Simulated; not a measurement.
# Preparing BiPO4 (P2_1/m) as a host crystal

Aim: the runs on the perfect crystal BiPO4 (P2_1/m) that a defect calculation needs first.

Calculated with an electronic-structure code; plane-wave PAW DFT, PBEsol; relaxation of the defect-free supercell from random displacements, a test of the host's stability.

### Step 1. The starting structure

The cell holds 48 atoms: 8 Bi, 8 P and 32 O. Its edges and angles: a = 10.039 Å, b = 9.602 Å, c = 10.039 Å, α = 122.6°, β = 88.4°, γ = 122.5°.

### Step 2. Defect free supercell relaxed from displaced atoms

The input displaces the atoms at random before the relaxation, so that it can leave a symmetric saddle if there is one.

Contents of pristine.rattled/input.yaml:

```yaml
crystal:
  lattice:
    - [-5.1516796204, 7.1984215101, 4.7346916818]
    - [4.2922259562, -7.1984215101, 4.6866539401]
    - [5.1516796204, 7.1984215101, -4.7346916818]
  atoms:
    - { symbol: Bi, position: [0.4417870652, 0.1348606077, 0.4430735425] }
    - { symbol: Bi, position: [0.4417870652, 0.6348606077, 0.9430735425] }
    - { symbol: Bi, position: [0.9417870652, 0.1348606077, 0.9430735425] }
    - { symbol: Bi, position: [0.9417870652, 0.6348606077, 0.4430735425] }
    - { symbol: Bi, position: [0.0582129348, 0.3651393923, 0.5569264575] }
    - { symbol: Bi, position: [0.0582129348, 0.8651393923, 0.0569264575] }
    - { symbol: Bi, position: [0.5582129348, 0.3651393923, 0.0569264575] }
    - { symbol: Bi, position: [0.5582129348, 0.8651393923, 0.5569264575] }
    - { symbol: P, position: [0.2020788544, 0.1566772113, 0.7045983569] }
    - { symbol: P, position: [0.2020788544, 0.6566772113, 0.2045983569] }
    - { symbol: P, position: [0.7020788544, 0.1566772113, 0.2045983569] }
    - { symbol: P, position: [0.7020788544, 0.6566772113, 0.7045983569] }
    - { symbol: P, position: [0.2979211456, 0.3433227887, 0.2954016431] }
    - { symbol: P, position: [0.2979211456, 0.8433227887, 0.7954016431] }
    - { symbol: P, position: [0.7979211456, 0.3433227887, 0.7954016431] }
    - { symbol: P, position: [0.7979211456, 0.8433227887, 0.2954016431] }
    - { symbol: O, position: [0.1959118699, 0.3114502728, 0.6973482497] }
    - { symbol: O, position: [0.1959118699, 0.8114502728, 0.1973482497] }
    - { symbol: O, position: [0.6959118699, 0.3114502728, 0.1973482497] }
    - { symbol: O, position: [0.6959118699, 0.8114502728, 0.6973482497] }
    - { symbol: O, position: [0.4584423388, 0.4864622057, 0.2780198668] }
    - { symbol: O, position: [0.4584423388, 0.9864622057, 0.7780198668] }
    - { symbol: O, position: [0.9584423388, 0.4864622057, 0.7780198668] }
    - { symbol: O, position: [0.9584423388, 0.9864622057, 0.2780198668] }
    - { symbol: O, position: [0.1358979769, 0.1885497272, 0.1344615971] }
    - { symbol: O, position: [0.1358979769, 0.6885497272, 0.6344615971] }
    - { symbol: O, position: [0.6358979769, 0.1885497272, 0.6344615971] }
    - { symbol: O, position: [0.6358979769, 0.6885497272, 0.1344615971] }
    - { symbol: O, position: [0.3040881301, 0.1885497272, 0.3026517503] }
    - { symbol: O, position: [0.3040881301, 0.6885497272, 0.8026517503] }
    - { symbol: O, position: [0.8040881301, 0.1885497272, 0.8026517503] }
    - { symbol: O, position: [0.8040881301, 0.6885497272, 0.3026517503] }
    - { symbol: O, position: [0.3641020231, 0.3114502728, 0.8655384029] }
    - { symbol: O, position: [0.3641020231, 0.8114502728, 0.3655384029] }
    - { symbol: O, position: [0.8641020231, 0.3114502728, 0.3655384029] }
    - { symbol: O, position: [0.8641020231, 0.8114502728, 0.8655384029] }
    - { symbol: O, position: [0.0415576612, 0.0135377943, 0.7219801332] }
    - { symbol: O, position: [0.0415576612, 0.5135377943, 0.2219801332] }
    - { symbol: O, position: [0.5415576612, 0.0135377943, 0.2219801332] }
    - { symbol: O, position: [0.5415576612, 0.5135377943, 0.7219801332] }
    - { symbol: O, position: [0.2161928696, 0.0095352088, 0.5433423392] }
    - { symbol: O, position: [0.2161928696, 0.5095352088, 0.0433423392] }
    - { symbol: O, position: [0.7161928696, 0.0095352088, 0.0433423392] }
    - { symbol: O, position: [0.7161928696, 0.5095352088, 0.5433423392] }
    - { symbol: O, position: [0.2838071304, 0.4904647912, 0.4566576608] }
    - { symbol: O, position: [0.2838071304, 0.9904647912, 0.9566576608] }
    - { symbol: O, position: [0.7838071304, 0.4904647912, 0.9566576608] }
    - { symbol: O, position: [0.7838071304, 0.9904647912, 0.4566576608] }
basis:
  ecutwfc: 420
  xc_grid: 2
hamiltonian:
  xc: pbesol
kpoints:
  mp_grid: { grid: [1, 1, 1] }
scf:
  occupations: { method: fermi_dirac, width: 0.01 }
  max_iter: 100
  lower_state_search: "off"
output:
  forces: true
relax:
  f_tol: 0.015
  max_steps: 120
  random_displacement: { amplitude: 0.06, seed: 1185 }
checkpoint:
  write: "../pristine.rattled.run"
  compress: false
  write_wavefunctions: false
  write_every: 100000
```

On the command line:

```
$ dft run input.yaml --threads 8 --pin off --max-ram 15073MiB --backend cpu --events-out ev --progress --plain --runs-dir out
```

Numbers of over 12 decimals in the logs are rounded to 6 here.

Log:

```text
[... repeated set-up lines and file paths are left out, and long positions are rounded to six places ...]
Engine: dft, x86_64-unknown-linux-gnu
Pseudopotentials: kind: paw
Pseudopotential: Bi, paw, valence charge 15, recommended cutoff 420 eV (normal), Bi.paw
Pseudopotential: P, paw, valence charge 5, recommended cutoff 420 eV (normal), P.paw
Pseudopotential: O, paw, valence charge 6, recommended cutoff 420 eV (normal), O.paw
Functional definition: PBEsol
  exchange = pbesol_x
  correlation = pbesol_c
Crystal: 48 atoms, lattice volume = 640.177 Å³
Basis set: ecut = 420 eV, 12487 PW (Γ), exchange–correlation on 144×144×144 points (8 copies of the dense FFT grid, shifted against one another)
Bands: 224, of which v1, the nominal top of the filled ones, is band 176 counted from 1 (175 counted from 0)
Symmetry: 1 space group operations
k-points: 1
Non-local potential: Bi, projectors of the file, l = 0: 2, l = 1: 2, l = 2: 2, l = 3: 2
Non-local potential: P, projectors of the file, l = 0: 2, l = 1: 2, l = 2: 2
Non-local potential: O, projectors of the file, l = 0: 2, l = 1: 2, l = 2: 1
PAW form: soft (Blöchl's): semilocal exchange-correlation on the pseudo side does not see the compensation charge
PAW frozen core: Bi, regenerated for the run's functional, and the local potential with it (the file was generated under x = pbe(κ = 0.804, μ = 0.219515), c = pbe(β = 0.066725))
PAW frozen core: P, regenerated for the run's functional, and the local potential with it (the file was generated under x = pbe(κ = 0.804, μ = 0.219515), c = pbe(β = 0.066725))
PAW frozen core: O, regenerated for the run's functional, and the local potential with it (the file was generated under x = pbe(κ = 0.804, μ = 0.219515), c = pbe(β = 0.066725))
PAW one-centre angular grid: Bi, 590 points (default); XC on 64 Gauss nodes
PAW one-centre angular grid: P, 110 points (default); XC on 64 Gauss nodes
PAW one-centre angular grid: O, 110 points (default); XC on 64 Gauss nodes
Initial density: superposition of atomic densities (neutral atoms: chi_scale 0, normalization atom), corrected by the library's trained network
Initial wavefunctions: pseudopotential atomic-orbital guess
Functional: x = pbesol(κ = 0.804, μ = 0.123457), c = pbesol(β = 0.046)
SCF iter   1: F=—  HF=-121815.380840 eV  |F-HF|=—  |Δ(HF+E_count)|=         —  Δρ=1.26e-2  dr2=7.90e-1  ethr=1.77e-3  ⟨swp⟩=6.0  Hψ=984  notcnv=0  defer=25
preconditioner: auto → Resta (q_TF=auto, 2.469 Å⁻¹)  ε∞=3.4  [insulator: Δε(μ)=3.804 eV  Ē_g=17.779 eV  σ=0.010 eV  W_gap=1.00  n_scr=160 (ndim 8)  ℏωp=27.5 eV  f_vac=0.083  D(μ)=0.00/eV (n_scr^D=0)  ε∞_Penn≈3.4]
SCF iter   2: F=—  HF=-121815.172751 eV  |F-HF|=—  |Δ(HF+E_count)|=   2.08e-1  Δρ=2.25e-3  dr2=1.80e-2  ethr=2.25e-4  ⟨swp⟩=2.0  Hψ=354  notcnv=0  defer=44
SCF iter   3: F=—  HF=-121815.172463 eV  |F-HF|=—  |Δ(HF+E_count)|=   2.88e-4  Δρ=1.00e-3  dr2=4.32e-3  ethr=5.12e-6  ⟨swp⟩=3.0  Hψ=295  notcnv=0  defer=44
SCF iter   4: F=—  HF=-121815.174995 eV  |F-HF|=—  |Δ(HF+E_count)|=   2.53e-3  Δρ=5.30e-4  dr2=1.49e-3  ethr=1.23e-6  ⟨swp⟩=3.0  Hψ=360  notcnv=0  defer=44
SCF iter   5: F=—  HF=-121815.174895 eV  |F-HF|=—  |Δ(HF+E_count)|=   9.93e-5  Δρ=1.15e-4  dr2=7.82e-5  ethr=4.24e-7  ⟨swp⟩=2.0  Hψ=288  notcnv=0  defer=44
SCF iter   6: F=—  HF=-121815.174964 eV  |F-HF|=—  |Δ(HF+E_count)|=   6.88e-5  Δρ=3.92e-5  dr2=1.11e-5  ethr=2.22e-8  ⟨swp⟩=2.0  Hψ=285  notcnv=0  defer=44
SCF iter   7: F=-121815.174970 eV  HF=-121815.174971 eV  |F-HF|=3.44e-7  |Δ(HF+E_count)|=   6.63e-6  Δρ=2.22e-5  dr2=3.05e-6  ethr=1.60e-9  ⟨swp⟩=5.0  Hψ=708  notcnv=0
SCF 1 converged in 7 iterations: F = -121815.174970 eV  dr2 = 3.05e-6
  greatest PAW one-centre occupation: 0.992 electrons in one spin orbital (limit 2), on the Bi atom at site 0 (counted from 0), in its partial waves of l = 2
relax step   1: F+E_penalty+E_count = -121815.17497029 eV  Δ(F+E_penalty+E_count) = +0.000e0 eV  max|allowed force component| = 5.384e0 eV/Å  Δτ_max = 0.0000 Å  (7 SCF iters, dr2 threshold 5.63e-6 eV, accepted)
[... the SCF cycles and remarks between the steps are left out from here to the last step ...]
relax step   2: F+E_penalty+E_count = -121816.19914368 eV  Δ(F+E_penalty+E_count) = -1.024e0 eV  max|allowed force component| = 2.387e0 eV/Å  Δτ_max = 0.1554 Å  (7 SCF iters, dr2 threshold 1.00e-4 eV, accepted)
relax step   3: F+E_penalty+E_count = -121816.98114606 eV  Δ(F+E_penalty+E_count) = -7.820e-1 eV  max|allowed force component| = 1.113e-1 eV/Å  Δτ_max = 0.1266 Å  (7 SCF iters, dr2 threshold 1.00e-4 eV, accepted)
relax step   4: F+E_penalty+E_count = -121816.98844035 eV  Δ(F+E_penalty+E_count) = -7.294e-3 eV  max|allowed force component| = 8.014e-2 eV/Å  Δτ_max = 0.0288 Å  (6 SCF iters, dr2 threshold 7.74e-7 eV, accepted)
relax step   5: F+E_penalty+E_count = -121817.01307546 eV  Δ(F+E_penalty+E_count) = -2.464e-2 eV  max|allowed force component| = 1.370e-2 eV/Å  Δτ_max = 0.0988 Å  (8 SCF iters, dr2 threshold 4.01e-7 eV, accepted)
relax step   6: F+E_penalty+E_count = -121817.01307552 eV  Δ(F+E_penalty+E_count) = -6.157e-8 eV  max|allowed force component| = 1.370e-2 eV/Å  Δτ_max = 0.0000 Å  (2 SCF iters, accepted)
relax step   7: F+E_penalty+E_count = -121816.92424654 eV  Δ(F+E_penalty+E_count) = +8.883e-2 eV  max|allowed force component| = 3.312e-1 eV/Å  Δτ_max = 0.1847 Å  (10 SCF iters, rejected (line search))
relax step   8: F+E_penalty+E_count = -121817.01686853 eV  Δ(F+E_penalty+E_count) = -3.793e-3 eV  max|allowed force component| = 4.810e-2 eV/Å  Δτ_max = 0.0277 Å  (10 SCF iters, accepted)
relax step   9: F+E_penalty+E_count = -121817.01774737 eV  Δ(F+E_penalty+E_count) = -8.788e-4 eV  max|allowed force component| = 5.035e-2 eV/Å  Δτ_max = 0.0481 Å  (7 SCF iters, dr2 threshold 2.31e-6 eV, accepted)
relax step  10: F+E_penalty+E_count = -121817.01764960 eV  Δ(F+E_penalty+E_count) = +9.777e-5 eV  max|allowed force component| = 8.375e-2 eV/Å  Δτ_max = 0.0148 Å  (6 SCF iters, dr2 threshold 2.54e-6 eV, rejected (line search))
relax step  11: F+E_penalty+E_count = -121817.01774745 eV  Δ(F+E_penalty+E_count) = -7.328e-8 eV  max|allowed force component| = 5.034e-2 eV/Å  Δτ_max = 0.0000 Å  (7 SCF iters, accepted)
relax step  12: F+E_penalty+E_count = -121817.01765763 eV  Δ(F+E_penalty+E_count) = +8.981e-5 eV  max|allowed force component| = 8.356e-2 eV/Å  Δτ_max = 0.0148 Å  (6 SCF iters, dr2 threshold 2.53e-6 eV, rejected (line search))
relax step  13: F+E_penalty+E_count = -121817.01887604 eV  Δ(F+E_penalty+E_count) = -1.129e-3 eV  max|allowed force component| = 1.908e-2 eV/Å  Δτ_max = 0.0074 Å  (7 SCF iters, accepted)
SCF iter   1: F=—  HF=-121817.018343 eV  |F-HF|=—  |Δ(HF+E_count)|=         —  Δρ=7.77e-4  dr2=1.53e-3  ethr=6.33e-6  ⟨swp⟩=3.0  Hψ=410  notcnv=0  defer=44
SCF iter   2: F=—  HF=-121817.018126 eV  |F-HF|=—  |Δ(HF+E_count)|=   2.17e-4  Δρ=4.08e-4  dr2=4.28e-4  ethr=4.34e-7  ⟨swp⟩=3.0  Hψ=434  notcnv=0  defer=44
SCF iter   3: F=—  HF=-121817.018034 eV  |F-HF|=—  |Δ(HF+E_count)|=   9.17e-5  Δρ=7.44e-5  dr2=2.37e-5  ethr=1.21e-7  ⟨swp⟩=2.0  Hψ=262  notcnv=0  defer=44
SCF iter   4: F=—  HF=-121817.019188 eV  |F-HF|=—  |Δ(HF+E_count)|=   1.15e-3  Δρ=3.16e-5  dr2=4.78e-6  ethr=6.73e-9  ⟨swp⟩=2.0  Hψ=316  notcnv=0  defer=44
SCF iter   5: F=—  HF=-121817.019187 eV  |F-HF|=—  |Δ(HF+E_count)|=   5.01e-7  Δρ=7.75e-6  dr2=2.91e-7  ethr=1.36e-9  ⟨swp⟩=2.0  Hψ=293  notcnv=0  defer=44
SCF iter   6: F=-121817.019188 eV  HF=-121817.019188 eV  |F-HF|=8.79e-9  |Δ(HF+E_count)|=   2.24e-7  Δρ=3.12e-6  dr2=5.59e-8  ethr=2.84e-11  ⟨swp⟩=5.0  Hψ=779  notcnv=0
SCF 14 converged in 6 iterations: F = -121817.019188 eV  dr2 = 5.59e-8
relax step  14: F+E_penalty+E_count = -121817.01918767 eV  Δ(F+E_penalty+E_count) = -3.116e-4 eV  max|allowed force component| = 7.369e-4 eV/Å  Δτ_max = 0.0067 Å  (6 SCF iters, accepted)
SCF converged after 6 iterations
Free energy (F): -121817.019188 eV
Harris-Foulkes:  -121817.019188 eV  (|F-HF|=8.79e-9)
Internal energy: -121817.019188 eV  (E = F + TS)
E sigma→0 (E₀):  -121817.019188 eV
Fermi energy:    8.792240 eV
--- Per-component energies (eV) ---
  E_band       = -1349.725163
  E_kinetic    = 8687.436737
  E_local      = -25153.857405  (includes V_loc(G=0)·N_el)
  E_nonlocal   = 6331.720335
  E_hartree    = 8485.593013
  E_xc         = -4054.796290
  E_vxc        = -4670.181117  (∫ρ·V_xc dr)
  E_paw        = -93390.672956  (= ΣΔE_a)
  E_vpaw       = -3516.118854  (= ΣTr[D̂ρ^β])
  E_aug_tail   = 0.075443  (compensation charges beyond the density's cutoff)
  E_ewald      = -22724.734064
  E_core_change = 2.215999  (= ΣΔE_core)
  E_smearing   = -0.000000  (= −TS)
  E_closure    = -0.000000  (closes the sum)
  Σ components = -121817.019188   (vs F -121817.019188, Δ=0.00e0)
--- Forces (eV/Å), atoms counted from 1 ---
  atom   1  Bi    -0.00013669    -0.00003104     0.00030845
  atom   2  Bi    -0.00030073    -0.00001068     0.00007448
  atom   3  Bi    -0.00000681    -0.00013565     0.00006572
  atom   4  Bi    -0.00027253     0.00012220    -0.00032633
  atom   5  Bi     0.00010683    -0.00002584    -0.00013041
  atom   6  Bi     0.00008018    -0.00001111    -0.00023264
  atom   7  Bi     0.00023212    -0.00008349     0.00005193
  atom   8  Bi     0.00021089    -0.00020446    -0.00025404
  atom   9  P     -0.00007060    -0.00045708     0.00028312
  atom  10  P     -0.00000484     0.00011467     0.00026106
  atom  11  P     -0.00002812     0.00022636     0.00021595
  atom  12  P     -0.00009683     0.00023294    -0.00008349
  atom  13  P      0.00059349     0.00026458    -0.00028461
  atom  14  P      0.00042662     0.00008391    -0.00041671
  atom  15  P     -0.00009503    -0.00040117     0.00017104
  atom  16  P      0.00039235    -0.00037094     0.00012943
  atom  17  O     -0.00033865     0.00046171     0.00013837
  atom  18  O     -0.00050102     0.00004493     0.00017039
  atom  19  O      0.00009605    -0.00017379     0.00024481
  atom  20  O      0.00013602    -0.00010247     0.00031471
  atom  21  O      0.00053057     0.00007792    -0.00005538
  atom  22  O      0.00032304     0.00054316    -0.00011404
  atom  23  O      0.00073599    -0.00056639    -0.00029574
  atom  24  O      0.00065275    -0.00007148    -0.00007070
  atom  25  O     -0.00001294    -0.00021840    -0.00029515
  atom  26  O     -0.00009727     0.00003240    -0.00008891
  atom  27  O      0.00043302     0.00003145    -0.00023507
  atom  28  O      0.00014665     0.00036924    -0.00008156
  atom  29  O      0.00019416    -0.00027581    -0.00007210
  atom  30  O      0.00009460    -0.00019347    -0.00035074
  atom  31  O     -0.00014413     0.00028779    -0.00012907
  atom  32  O     -0.00003118     0.00025068    -0.00011722
  atom  33  O     -0.00013441     0.00019249     0.00007036
  atom  34  O     -0.00028985     0.00012121    -0.00007892
  atom  35  O     -0.00020343     0.00020047     0.00036163
  atom  36  O     -0.00021549    -0.00049017     0.00008841
  atom  37  O     -0.00061059    -0.00000084     0.00011002
  atom  38  O     -0.00020628    -0.00031055     0.00026727
  atom  39  O     -0.00047130     0.00006342     0.00028172
  atom  40  O     -0.00049895    -0.00005250    -0.00014599
  atom  41  O     -0.00026505     0.00010729     0.00030414
  atom  42  O     -0.00034325     0.00012594     0.00073666
  atom  43  O     -0.00053768    -0.00004634     0.00062240
  atom  44  O     -0.00013910    -0.00010617     0.00063162
  atom  45  O     -0.00001220    -0.00022969    -0.00041225
  atom  46  O      0.00019333     0.00013688    -0.00043857
  atom  47  O      0.00039325     0.00026741    -0.00065341
  atom  48  O      0.00011146     0.00020180    -0.00055065
  max |Σ_I F_I| component: 1.84e-5 eV/Å
--- Relaxed structure (14 steps of the walk, 11 accepted, 0 SCFs on fresh bases) ---
  F+E_penalty+E_count = -121817.01918767 eV   max|allowed force component| = 7.369e-4 eV/Å
  atoms:
    - { symbol: Bi, position: [0.437787, 0.135316, 0.447980] }
    - { symbol: Bi, position: [0.437801, 0.635349, 0.947975] }
    - { symbol: Bi, position: [0.937805, 0.135330, 0.947986] }
    - { symbol: Bi, position: [0.937777, 0.635314, 0.447966] }
    - { symbol: Bi, position: [0.061774, 0.364004, 0.552674] }
    - { symbol: Bi, position: [0.061774, 0.863998, 0.052677] }
    - { symbol: Bi, position: [0.561752, 0.363990, 0.052656] }
    - { symbol: Bi, position: [0.561785, 0.864009, 0.552675] }
    - { symbol: P, position: [0.193336, 0.156186, 0.713271] }
    - { symbol: P, position: [0.193338, 0.656165, 0.213288] }
    - { symbol: P, position: [0.693313, 0.156162, 0.213265] }
    - { symbol: P, position: [0.693356, 0.656178, 0.713283] }
    - { symbol: P, position: [0.306236, 0.343154, 0.287382] }
    - { symbol: P, position: [0.306207, 0.843161, 0.787345] }
    - { symbol: P, position: [0.806240, 0.343156, 0.787382] }
    - { symbol: P, position: [0.806214, 0.843148, 0.287362] }
    - { symbol: O, position: [0.189485, 0.309438, 0.701522] }
    - { symbol: O, position: [0.189443, 0.809419, 0.201587] }
    - { symbol: O, position: [0.689486, 0.309417, 0.201504] }
    - { symbol: O, position: [0.689493, 0.809431, 0.701553] }
    - { symbol: O, position: [0.464971, 0.475688, 0.261181] }
    - { symbol: O, position: [0.464890, 0.975702, 0.761096] }
    - { symbol: O, position: [0.965042, 0.475693, 0.761247] }
    - { symbol: O, position: [0.964942, 0.975682, 0.261153] }
    - { symbol: O, position: [0.141247, 0.189902, 0.130272] }
    - { symbol: O, position: [0.141173, 0.689880, 0.630273] }
    - { symbol: O, position: [0.641302, 0.189905, 0.630215] }
    - { symbol: O, position: [0.641209, 0.689909, 0.130271] }
    - { symbol: O, position: [0.310085, 0.189897, 0.299121] }
    - { symbol: O, position: [0.310124, 0.689935, 0.799070] }
    - { symbol: O, position: [0.810031, 0.189895, 0.799165] }
    - { symbol: O, position: [0.810069, 0.689882, 0.299078] }
    - { symbol: O, position: [0.358318, 0.309448, 0.870392] }
    - { symbol: O, position: [0.358357, 0.809434, 0.370375] }
    - { symbol: O, position: [0.858274, 0.309415, 0.370406] }
    - { symbol: O, position: [0.858359, 0.809434, 0.870385] }
    - { symbol: O, position: [0.034593, 0.023648, 0.739461] }
    - { symbol: O, position: [0.034635, 0.523610, 0.239510] }
    - { symbol: O, position: [0.534542, 0.023609, 0.239421] }
    - { symbol: O, position: [0.534632, 0.523648, 0.739497] }
    - { symbol: O, position: [0.196408, -0.003076, 0.550957] }
    - { symbol: O, position: [0.196383, 0.496910, 0.050940] }
    - { symbol: O, position: [0.696404, -0.003096, 0.050963] }
    - { symbol: O, position: [0.696407, 0.496910, 0.550951] }
    - { symbol: O, position: [0.303178, 0.502422, 0.449707] }
    - { symbol: O, position: [0.303167, 1.002428, 0.949691] }
    - { symbol: O, position: [0.803136, 0.502425, 0.949659] }
    - { symbol: O, position: [0.803178, 1.002421, 0.449706] }
```

The job ended after 26 s (8 threads of Intel Xeon Platinum 8375C at 2.90GHz (Ice Lake), shared host; peak memory 0.92 GiB; 2.3 min of CPU time).

Step by step:

```
step  energy less that of the first step (eV)  largest force component (eV/Å)
   1                                   0.0000                          5.3843
   2                                  -1.0242                          2.3870
   3                                  -1.8062                          0.1113
   4                                  -1.8135                          0.0801
   5                                  -1.8381                          0.0137
   6                                  -1.8381                          0.0137
   7                                  -1.7493                          0.3312
   8                                  -1.8419                          0.0481
   9                                  -1.8428                          0.0504
  10                                  -1.8427                          0.0838
  11                                  -1.8428                          0.0503
  12                                  -1.8427                          0.0836
  13                                  -1.8439                          0.0191
  14                                  -1.8442                          0.0007
```

Relaxation steps 7, 10, 12 were tried and not accepted.

The atoms that moved most (Å, from the sites as typed, ahead of the random displacement, the mean shift of all atoms taken out):

```
atom      dx     dy      dz  length
 O47  -0.086  0.000   0.185   0.204
 O46  -0.086  0.000   0.185   0.204
 O43   0.086  0.000  -0.185   0.204
 O42   0.086  0.000  -0.185   0.204
 O48  -0.086  0.000   0.185   0.204
 O45  -0.086  0.000   0.185   0.204
 O44   0.086  0.000  -0.185   0.204
 O41   0.086  0.000  -0.185   0.204
```

The relaxation ends 38 meV an atom lower than the displaced start, with a largest force component of 7.4e-4 eV/Å.

### Step 3. Summary of results

```
symmetric supercell less the displaced and relaxed one : 0.000 eV
```

**Reading.** The energy fell by 1.844 eV from the randomly displaced start; against the sites as typed, O47 ends farthest off, by 0.20 Å, once the mean shift is taken out. The displaced cell ends within 0.01 eV of the symmetric one, so no lower structure shows in this supercell. All at zero temperature.

[Logs are printed without paths, hosts, clocks, repeated set-up lines and the standing remarks that a program may print on its own settings, such as how far it seeks lower states.]

[Hosts, paths, dates, database ids (printed as entryN), source tags and the programs' standing remarks are cut or masked in the printed files.]

[Runs of the host that timed out are not shown.]

[For some hosts the program warned that the k-mesh of the response run may be too coarse for force constants and the static dielectric constant; such warnings are not always shown.]
